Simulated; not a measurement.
# V_S-Sb_Al (+2) in a 56-atom cell of SrAl2S4 (Cccm), part 2 of 2

One charge state (+2) of a complex in SrAl2S4 (Cccm), run in a cell of 56 host atoms with 1 site emptied and Sb put on another atom's site.

Plane-wave PAW DFT, PBEsol; relaxation and single points of a defect supercell at fixed charge in a uniform background.

So far: The starting structure; Relaxing the atoms, PBEsol.

### Step 3. Single point on the relaxed structure

Level of this step: plane-wave PAW DFT, PBEsol; single point of a charged defect supercell on the structure relaxed with PBEsol.

This run also reports how far each state near the gap is spread.

qp2.point/input.yaml reads:

```yaml
crystal:
  checkpoint: "../qp2.relax.run"
  host: checkpoint
total_charge: 2
basis:
  ecutwfc: 420
  xc_grid: 2
hamiltonian:
  xc: pbesol
kpoints:
  mp_grid: { grid: [1, 1, 1], shift: [0.25, 0.25, 0.25] }
scf:
  occupations: { method: fixed }
  max_iter: 80
output:
  forces: true
  eigenvalues: true
  charged_corrections:
    epsilon: [5.15, 4.65, 4.64]
    static_epsilon: [9.32, 8.46, 7.92]
    defect_position: [0.40014, 0.519295, 0.855177]
  eigenstates: { localisation: true }
  populations: true
checkpoint:
  read: "../qp2.relax.run"
  write: "../qp2.point.run"
  compress: false
  write_wavefunctions: false
  write_every: 100000
```

Launch:

```sh
$ dft run input.yaml --threads 4 --pin off --max-ram 6594MiB --backend cpu --events-out ev --progress --plain --runs-dir out
```

Numbers of over 12 decimals in the logs are rounded to 6 here.

Output:

```text
[...]
crystal.checkpoint: the structure is that of <dir>, a `relax` run, at its step 12: its result, under pbesol at a charge of 2 e; 55 atoms read, 0 with a starting moment; crystal.structure_sha256 for this input is
[...]
Crystal: 55 atoms, lattice volume = 1277.713 Å³
Basis set: ecut = 420 eV, 24919 PW (Γ), exchange–correlation on 200×162×160 points (8 copies of the dense FFT grid, shifted against one another)
Bands: 217, of which v1, the nominal top of the filled ones, is band 162 counted from 1 (161 counted from 0)
Symmetry: 1 space group operations
[...]
k-points: 1
[...]
SCF iter   1: F=—  HF=-69735.871093 eV  |F-HF|=—  |Δ(HF+E_count)|=         —  Δρ=1.94e-6  dr2=9.22e-8  ethr=9.00e-11  ⟨swp⟩=3.0  Hψ=521  notcnv=0
[...]
SCF iter   2: F=-69735.871093 eV  HF=-69735.871093 eV  |F-HF|=1.85e-8  |Δ(HF+E_count)|=   1.16e-8  Δρ=1.06e-6  dr2=2.53e-8  ethr=2.85e-11  ⟨swp⟩=3.0  Hψ=537  notcnv=0
SCF 1 converged in 2 iterations: F = -69735.871093 eV  dr2 = 2.53e-8
[...]
SCF converged after 2 iterations
Free energy (F): -69735.871093 eV
[...]
Internal energy: -69735.871093 eV  (E = F + TS)
E sigma→0 (E₀):  -69735.871093 eV
Fermi energy:    4.426211 eV
[...]
--- Forces (eV/Å), atoms counted from 1 ---
  atom   1  Sr    -0.00144051    -0.00060134     0.00004599
  atom   2  Sr     0.00142324     0.00178138     0.00227956
  [... 3 atoms left out ...]
  atom   6  Sr     0.00288285     0.00027893    -0.00269002
  [... 2 atoms left out ...]
  atom   9  Al     0.00249253     0.00290298    -0.00395612
  [... 2 atoms left out ...]
  atom  12  Al     0.00168670     0.00383056     0.00253514
  [... 1 atom left out ...]
  atom  14  Sb    -0.00696967    -0.00233880    -0.00415774
  [... 10 atoms left out ...]
  atom  25  S     -0.00169097    -0.00369177    -0.00140061
  atom  26  S      0.00329573     0.00580159     0.00055331
  [... 3 atoms left out ...]
  atom  30  S      0.00079588     0.00277707    -0.00007586
  [... 1 atom left out ...]
  atom  32  S      0.00234238    -0.00290658     0.00148096
  [... 15 atoms left out ...]
  atom  48  S     -0.00442609    -0.00098198     0.00153821
  atom  49  S     -0.00039094     0.00092284     0.00837201
  [... 6 atoms left out ...]
  max |Σ_I F_I| component: 4.04e-5 eV/Å
[...]
F Makov-Payne    = n/a  (the rows are of the electrons' constant alone; dft place-levels tells what screens the charge)
[...]
--- Band table (eV) ---
[...]
--- Löwdin populations: 55 sites ---
  site symbol       q [e]
     0     Sr      8.3126
     1     Sr      8.3230
  [... 3 atoms left out ...]
     5     Sr      8.3137
  [... 2 atoms left out ...]
     8     Al      2.4516
  [... 2 atoms left out ...]
    11     Al      2.4829
  [... 1 atom left out ...]
    13     Sb     14.2739
  [... 10 atoms left out ...]
    24      S      6.4620
    25      S      6.5724
  [... 3 atoms left out ...]
    29      S      6.4841
  [... 1 atom left out ...]
    31      S      6.5753
  [... 15 atoms left out ...]
    47      S      6.4316
    48      S      6.5469
  [... 6 atoms left out ...]
  spilling = 0.011770 (of n_electrons = 324.000000)
```

Elapsed: 11 s, on 4 threads of Arm Neoverse V2, shared host; peak memory 1.8 GiB.

From eigenstates.tsv, first k-point; energies on the run's zero. The participation number counts the atoms that a state is spread over, of 55; bands count from 0.

```csv
spin,band,energy (eV),occupation,participation,largest share on,share
both,156,4.082,2.00,30.5,S51,0.09
both,157,4.146,2.00,21.6,S42,0.10
both,158,4.256,2.00,26.8,S53,0.09
both,159,4.285,2.00,18.5,S47,0.14
both,160,4.389,2.00,19.6,S34,0.07
both,161,4.426,2.00,20.4,S47,0.07
both,162,7.178,0.00,6.2,Sb14,0.35
both,163,7.396,0.00,5.8,Sb14,0.35
both,164,7.637,0.00,6.3,Sb14,0.35
both,165,8.254,0.00,17.4,Al12,0.14
both,166,8.417,0.00,36.2,Al12,0.07
```

Under PBEsol at one point at (¼, ¼, ¼), the highest filled state is spread over 20 of 55 atoms, and the lowest empty one, 2.75 eV above it, is spread over 6 of 55 atoms.

Valence electrons by atom (Löwdin), nearest atoms first, with the excess over far atoms of the same element, which can also hold differences between inequivalent host sites (the log counts sites from 0):

```
atom  distance from the centre (Å)  electrons  excess
Sb14                          0.66     14.274       -
 S48                          2.70      6.432  -0.127
 S30                          2.79      6.484  -0.075
 S25                          3.00      6.462  -0.097
Al12                          3.39      2.483   0.043
 S49                          3.49      6.547  -0.012
 Sr6                          3.50      8.314   0.004
 S32                          3.52      6.575   0.017
```

From the caveats of place-levels on the PBEsol run of this state at one point at (¼, ¼, ¼), each cut to its opening words:

- charge +2: how wide its charge is, is not read beside other atoms or cores, and a band state would take no correction
- charge +2: the far atoms show a dipole or second moment of the defect's charge, for which the correction takes or leaves out 0.089 eV: further moments aren't read, and [...]
- charge +2: its displacements don't fall off away from the defect: farther atoms stand 0.046 Å off the host's places

### Step 4. Outcome

```
charge                                                                 : +2
total moment                                                           : none, the run has no spin polarisation
energy gained in the first finished relaxation of this state as set up : 2.94 eV, from the randomly displaced start
largest displacement from the ideal sites                              : 1.27 Å
atoms nearest to the centre                                            : Sb 0.66, S 2.70, S 2.79, S 3.00, Al 3.39, S 3.49, Sr 3.50, S 3.52 Å
correction by place-levels, image charge and alignment (PBEsol)        : 0.77 eV
highest filled state at the first k-point                              : spread over 20 of 55 atoms
lowest empty state at the first k-point                                : 2.75 eV above it, spread over 6 of 55 atoms
```

What this shows: At charge +2 the cell relaxes by 2.94 eV from its start (a figure that depends in part on that start) in its first finished relaxation; after the last one (PBEsol) atoms stand up to 1.27 Å from the ideal sites; at the first k-point the highest filled state is spread over 20 of 55 atoms and the lowest empty one lies 2.75 eV above it. place-levels (PBEsol) holds charge +2 at 0 μB (lowest) and 2 μB (2.24 eV over the lowest), and puts (+3/+2) at 0.00 eV (with band filling) and (+2/+1) at 1.80 eV (no change of the lowest state) above the valence top, with a gap of 3.80 eV. The energy fell by 2.937 eV from the randomly displaced start; against the sites as typed, Al12 ends farthest off, by 1.27 Å, once the mean shift is taken out. Limits: one k-point off the zone centre stands for the whole zone; PBEsol makes the gap too small and tends to spread out bound carriers; spin–orbit coupling, which can matter with heavy atoms, is left out.

[Logs are printed without paths, hosts, clocks, repeated set-up lines and the standing remarks that a program may print on its own settings, such as how far it seeks lower states.]

[Hosts, paths, dates, database ids (printed as entryN), source tags and the programs' standing remarks are cut or masked in the printed files.]

[A defect's name tells the site on which it was built; relaxed atoms can leave that site.]

[For some hosts the program warned that the k-mesh of the response run may be too coarse for force constants and the static dielectric constant; such warnings are not shown here.]
